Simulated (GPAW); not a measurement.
# SnTe: optical spectrum from first principles, part 2 of 2

Aim: the dielectric function of SnTe, and the optical constants that follow from it. The cell comes from an older database entry, whose edges can differ from later determinations, mostly by under a per cent.

GPAW 26.7.0; DFT, PBE, plane-wave PAW (GPAW data sets), scalar-relativistic, RPA, optical limit.

So far. Step 2 (Ground state): The gap, 0.11 eV, is so small that the occupations stay smeared, and the carriers that the smearing makes get a Drude term.

The database entry behind the starting cell differs from later determinations by our own check (about 0.3 % short), so it need not match the best structure at ambient conditions.

## (4) Dielectric function, RPA

Transitions between filled and empty bands, summed over the zone, give the optical response, so mesh, band count and broadening shape it.

The induced potential is part of this response.

This step: DFT, PBE, plane-wave PAW (GPAW data sets), scalar-relativistic, RPA, optical limit (GPAW 26.7.0).

Contents of df.py:

```python
from gpaw.response.df import DielectricFunction

df = DielectricFunction('full.gpw', frequencies={'type': 'nonlinear', 'domega0': 0.03, 'omega2': 8},
                        ecut=50,
                        eta=0.15,
                        nbands=40,
                        rate=0.05,
                        txt='df.txt')
for direction in ['x', 'z']:
    df.get_dielectric_function(xc='RPA', direction=direction, filename=f'df_{direction}.csv')
```

The run is started by

```sh
OMP_NUM_THREADS=1 python df.py
```

The program printed:

```text
Using integrator: PointIntegrator
NonLinearFrequencyDescriptor(from 0.000 to 51.823 eV, 470 points)
Nonperiodic BCs:  [False False False]
Using integrator: PointIntegrator
NonLinearFrequencyDescriptor(from 0.000 to 51.823 eV, 470 points)
Nonperiodic BCs:  [False False False]
Using integrator: PointIntegrator

Calculating chi0 body with:
    Ground state adapter containing:
    Number of spins: 1
    Number of kpoints: 1000
    Number of irreducible kpoints: 47
    Number of completely occupied states: 9
    Number of partially occupied states: 13

    Linear response parametrization:
    q_c: [0.0, 0.0, 0.0]
    Number of frequency points: 470
    Planewave cutoff: 50.0
    Number of bands: 40
    Number of planewaves: 59
    Broadening (eta): 0.15

Integrating chi0 body.

Symmetries of q_c:
    Direct symmetries (Uq -> q): 48
    Indirect symmetries (TUq -> q): 0
In total 48 allowed symmetries.

47 groups of equivalent kpoints. 95.3% reduction.

Integral kind: spectral function

Calculating chi0 optical extensions with:
    Ground state adapter containing:
    Number of spins: 1
    Number of kpoints: 1000
    Number of irreducible kpoints: 47
    Number of completely occupied states: 9
    Number of partially occupied states: 13

    Linear response parametrization:
    Number of frequency points: 470
    Planewave cutoff: 50.0
    Number of bands: 40
    Number of planewaves: 59
    Broadening (eta): 0.15
Integrating chi0 head and wings.

Symmetries of q_c:
    Direct symmetries (Uq -> q): 48
    Indirect symmetries (TUq -> q): 0
In total 48 allowed symmetries.

47 groups of equivalent kpoints. 95.3% reduction.

Integral kind: spectral function wings

Calculating drude chi0 with:
    Number of frequency points:470
    Plasma frequency decay rate: 0.05 eV

    Ground state adapter containing:
    Number of spins: 1
    Number of kpoints: 1000
    Number of irreducible kpoints: 47
    Number of completely occupied states: 9
    Number of partially occupied states: 13

Symmetries of q_c:
    Direct symmetries (Uq -> q): 48
    Indirect symmetries (TUq -> q): 0
In total 48 allowed symmetries.

47 groups of equivalent kpoints. 95.3% reduction.

Integral kind: intraband
Plasma frequency:
[[0.13+0.j 0.  -0.j 0.  -0.j]
 [0.  -0.j 0.13+0.j 0.  -0.j]
 [0.  +0.j 0.  -0.j 0.13+0.j]]
```

It took 13 s on 1 thread of Arm Neoverse V2, shared host; peak memory 0.3 GiB.

Some rows of df_x.csv (energy; Re and Im without local fields; Re and Im with them):

```text
0.000000, 110.007805, 0.000000, 105.883066, 0.000000
0.460735, 62.847149, 23.121166, 58.336793, 21.936226
0.943989, 36.209763, 68.497899, 34.866394, 64.319932
1.451455, 28.385422, 55.275521, 26.756253, 49.864660
1.984998, -29.012127, 36.457678, -28.303023, 37.585951
2.546682, -17.976503, 17.390880, -17.437735, 17.260738
3.138794, -12.164730, 11.535703, -11.752479, 11.459411
3.763875, -7.430960, 5.016069, -7.636886, 4.807316
4.424758, -3.779072, 2.579917, -4.351115, 2.409610
5.124608, -0.698657, 3.060991, -1.688955, 2.447987
5.866977, -1.046937, 5.019035, -1.336121, 3.667195
6.655862, -2.650468, 5.612467, -1.599473, 4.361973
7.495775, -2.813622, 3.032772, -2.205534, 2.655792
8.391833, -1.876276, 2.124677, -1.487283, 1.607333
9.349861, -1.662423, 1.417756, -1.243336, 1.319456
10.376517, -1.263267, 1.009736, -0.901168, 1.026795
11.479449, -0.875310, 0.674650, -0.666286, 0.757868
12.667487, -0.404372, 0.570348, -0.233247, 0.520812
13.950874, -0.221148, 0.337107, -0.141267, 0.329071
```

Sum at mesh points, not converged in k. Table of Im ε, E ∥ x or z by photon energy; read off at these points:

```
photon energy (eV)  Im ε, E ∥ x or z
             0.500              22.7
             0.750              48.1
             0.911              65.0
             1.000              58.9
             1.250              45.3
             1.500              53.9
             1.697              77.8
             1.750              74.9
             2.000              36.1
             2.250              24.7
             2.500              19.0
             2.750              13.7
             3.000              12.2
             3.250              10.1
             3.500              6.43
             3.750              4.75
             4.000              4.15
             4.250              2.76
             4.500              2.53
             4.750              2.67
             5.000              2.48
             5.250              2.80
             5.500              3.93
             5.750              3.84
             6.000              3.93
             6.250              3.68
             6.500              4.05
             6.750              4.37
             7.000              3.48
             7.250              3.04
             7.500              2.65
             7.750              2.68
             8.000              1.93
             8.250              1.47
             8.500              1.77
             8.750              1.71
             9.000              1.42
             9.250              1.25
             9.500              1.28
             9.750              1.13
            10.000             0.993
            10.250             0.982
            10.500             0.999
            10.750             0.815
            11.000             0.722
            11.250             0.786
            11.500             0.745
            11.750             0.670
            12.000             0.576
            12.250             0.566
            12.500             0.480
            12.750             0.584
            13.000             0.576
            13.250             0.449
            13.500             0.406
            13.750             0.381
```

Values under 1 per cm are given as 1; sum at mesh points, not converged in k. Table of absorption coefficient, E ∥ x or z by photon energy:

```
photon energy (eV)  absorption coefficient, E ∥ x or z (1/cm)
             0.492                                      70598
             1.010                                      4.5e5
             1.486                                      6.0e5
             1.985                                      1.2e6
             2.508                                      1.2e6
             3.018                                      1.1e6
             3.510                                      1.2e6
             3.980                                      1.1e6
             4.516                                      9.3e5
             4.981                                      8.7e5
             5.515                                      8.8e5
             6.021                                      1.0e6
             6.494                                      1.1e6
             6.985                                      1.3e6
             7.496                                      1.3e6
             8.026                                      1.3e6
             8.516                                      1.2e6
             9.023                                      1.2e6
             9.483                                      1.2e6
            10.026                                      1.1e6
            10.519                                      1.1e6
            11.029                                      1.0e6
            11.479                                      1.1e6
            12.023                                      9.7e5
            12.504                                      8.8e5
            13.000                                      9.3e5
            13.512                                      8.0e5
```

Sum at mesh points, not converged in k. Reflectivity at normal incidence, E ∥ x or z against photon energy; read off at these points:

```
photon energy (eV)  reflectivity at normal incidence, E ∥ x or z (%)
              0.50                                              61.3
              0.91                                              67.1
              1.00                                              65.9
              1.50                                              64.5
              2.00                                              77.2
              2.50                                              74.3
              3.00                                              69.2
              3.50                                              77.2
              4.00                                              72.6
              4.50                                              64.0
              5.00                                              50.4
              5.50                                              32.8
              6.00                                              36.4
              6.50                                              36.0
              7.00                                              46.4
              7.50                                              47.6
              8.00                                              55.9
              8.09                                              56.8
              8.50                                              44.2
              9.00                                              50.3
              9.09                                              50.6
              9.50                                              47.1
             10.00                                              48.2
             10.50                                              43.7
             11.00                                              44.7
             11.50                                              41.8
             12.00                                              42.4
             12.50                                              39.5
             13.00                                              34.2
             13.50                                              36.1
```

Sum at mesh points, not converged in k. Loss function −Im 1/ε at q → 0, E ∥ x or z against energy loss; read off at these points:

energy loss (eV), loss function −Im 1/ε at q → 0, E ∥ x or z and a bar:
```
    0.500       0.01 
    0.750       0.01 
    1.000       0.01 
    1.250       0.02 
    1.500       0.01 
    1.750       0.01 
    2.000       0.02 
    2.250       0.03 
    2.500       0.03 
    2.750       0.04 
    3.000       0.04 #
    3.250       0.04 #
    3.500       0.04 
    3.750       0.06 #
    4.000       0.06 #
    4.250       0.07 #
    4.500       0.12 ##
    4.750       0.16 ##
    5.000       0.21 ###
    5.250       0.31 ####
    5.500       0.24 ###
    5.750       0.22 ###
    6.000       0.23 ###
    6.250       0.23 ###
    6.500       0.23 ###
    6.750       0.19 ###
    7.000       0.20 ###
    7.250       0.19 ###
    7.500       0.22 ###
    7.750       0.22 ###
    8.000       0.20 ###
    8.250       0.27 ####
    8.500       0.33 ####
    8.750       0.32 ####
    9.000       0.31 ####
    9.250       0.38 #####
    9.500       0.38 #####
    9.750       0.43 ######
   10.000       0.45 ######
   10.250       0.55 ########
   10.500       0.53 #######
   10.750       0.55 ########
   11.000       0.69 #########
   11.250       0.81 ###########
   11.500       0.75 ##########
   11.750       0.84 ############
   12.000       0.96 #############
   12.250       1.09 ###############
   12.500       1.33 ##################
   12.668       1.60 ######################
   12.750       1.48 ####################
   13.000       1.31 ##################
   13.250       1.54 #####################
   13.500       1.87 ##########################
   13.750       2.18 ##############################
```

The Im ε, E ∥ x or z has structure finer than the step of the table below, so its rows give means over 0.5 eV, whole bins alone (the curve runs from 0.305 to 14.0 eV). Peaks (eV: height): without local fields 0.91: 69.6, 1.66: 83.0; with local fields 0.91: 65.0, 1.70: 77.8.

Sum at mesh points, not converged in k. The Im ε, E ∥ x or z by photon energy; means over each step:

```
photon energy (eV)  without local fields  with local fields
               1.0                  57.6               53.8
               1.5                  64.3               58.9
               2.0                  41.9               42.2
               2.5                  19.7               19.3
               3.0                  12.3               12.1
               3.5                  6.73               6.82
               4.0                  4.10               4.06
               4.5                  2.80               2.60
               5.0                  3.08               2.58
               5.5                  4.97               3.74
               6.0                  5.20               3.86
               6.5                  5.35               4.00
               7.0                  4.12               3.61
               7.5                  3.07               2.72
               8.0                  2.12               1.99
               8.5                  2.05               1.67
               9.0                  1.48               1.44
               9.5                  1.30               1.24
              10.0                  1.03               1.02
              10.5                 0.921              0.960
              11.0                 0.748              0.750
              11.5                 0.692              0.744
              12.0                 0.564              0.597
              12.5                 0.520              0.517
              13.0                 0.517              0.553
              13.5                 0.393              0.409
```

At chosen wavelengths:

```
wavelength (nm)     n      k  R (%)     1/α
           1550  8.30  3.211   65.7   38 nm
           1064  6.15  3.671   61.9   23 nm
            633  3.26  6.321   77.6  8.0 nm
            450  1.67  4.090   72.0  8.8 nm
            405  1.60  3.750   69.2  8.6 nm
            365  1.17  3.639   73.9  8.0 nm
            248  0.73  1.700   50.4   12 nm
```

In reflection the computed colour is light grey: x = 0.318, y = 0.331, luminous reflectivity 74 %.

## (5) Outcome

What this shows: At this level (PBE, RPA) SnTe is a semimetal or has a tiny gap, with few carriers whose number hangs on mesh and smearing,. The mesh is too coarse to trust the carriers' weight, the reflectivity or the colour to better than tens of per cent. In reflection the computed colour is light grey: x = 0.318, y = 0.331, luminous reflectivity 74 %. The carriers' damping of 0.05 eV is typed, not computed; it shapes the response at the lowest energies. Spin-orbit coupling is left out although heavy atoms are present. The gap is so small that the smearing puts carriers across it; at a true gap they would be absent, and excitons are missing too. GPAW's carrier term has the form −ωp²/(ω + i·rate)², which damps like twice the rate and fails at low energy, so the curves leave the lowest energies out. The sum runs over mesh points 0.17 Å⁻¹ apart with no interpolation, so peaks are partly noise of the mesh, and the Drude plasma energy, a sum over the Fermi surface, isn't converged.

[Machine, clock and banner lines and Python warnings are left out of the logs.]

[Logs are printed without paths, hosts, clocks, repeated set-up lines and the standing remarks that a program may print on its own settings, such as how far it seeks lower states.]

[Hosts, paths, dates, database ids (printed as entryN), source tags and the programs' standing remarks are cut or masked in the printed files.]
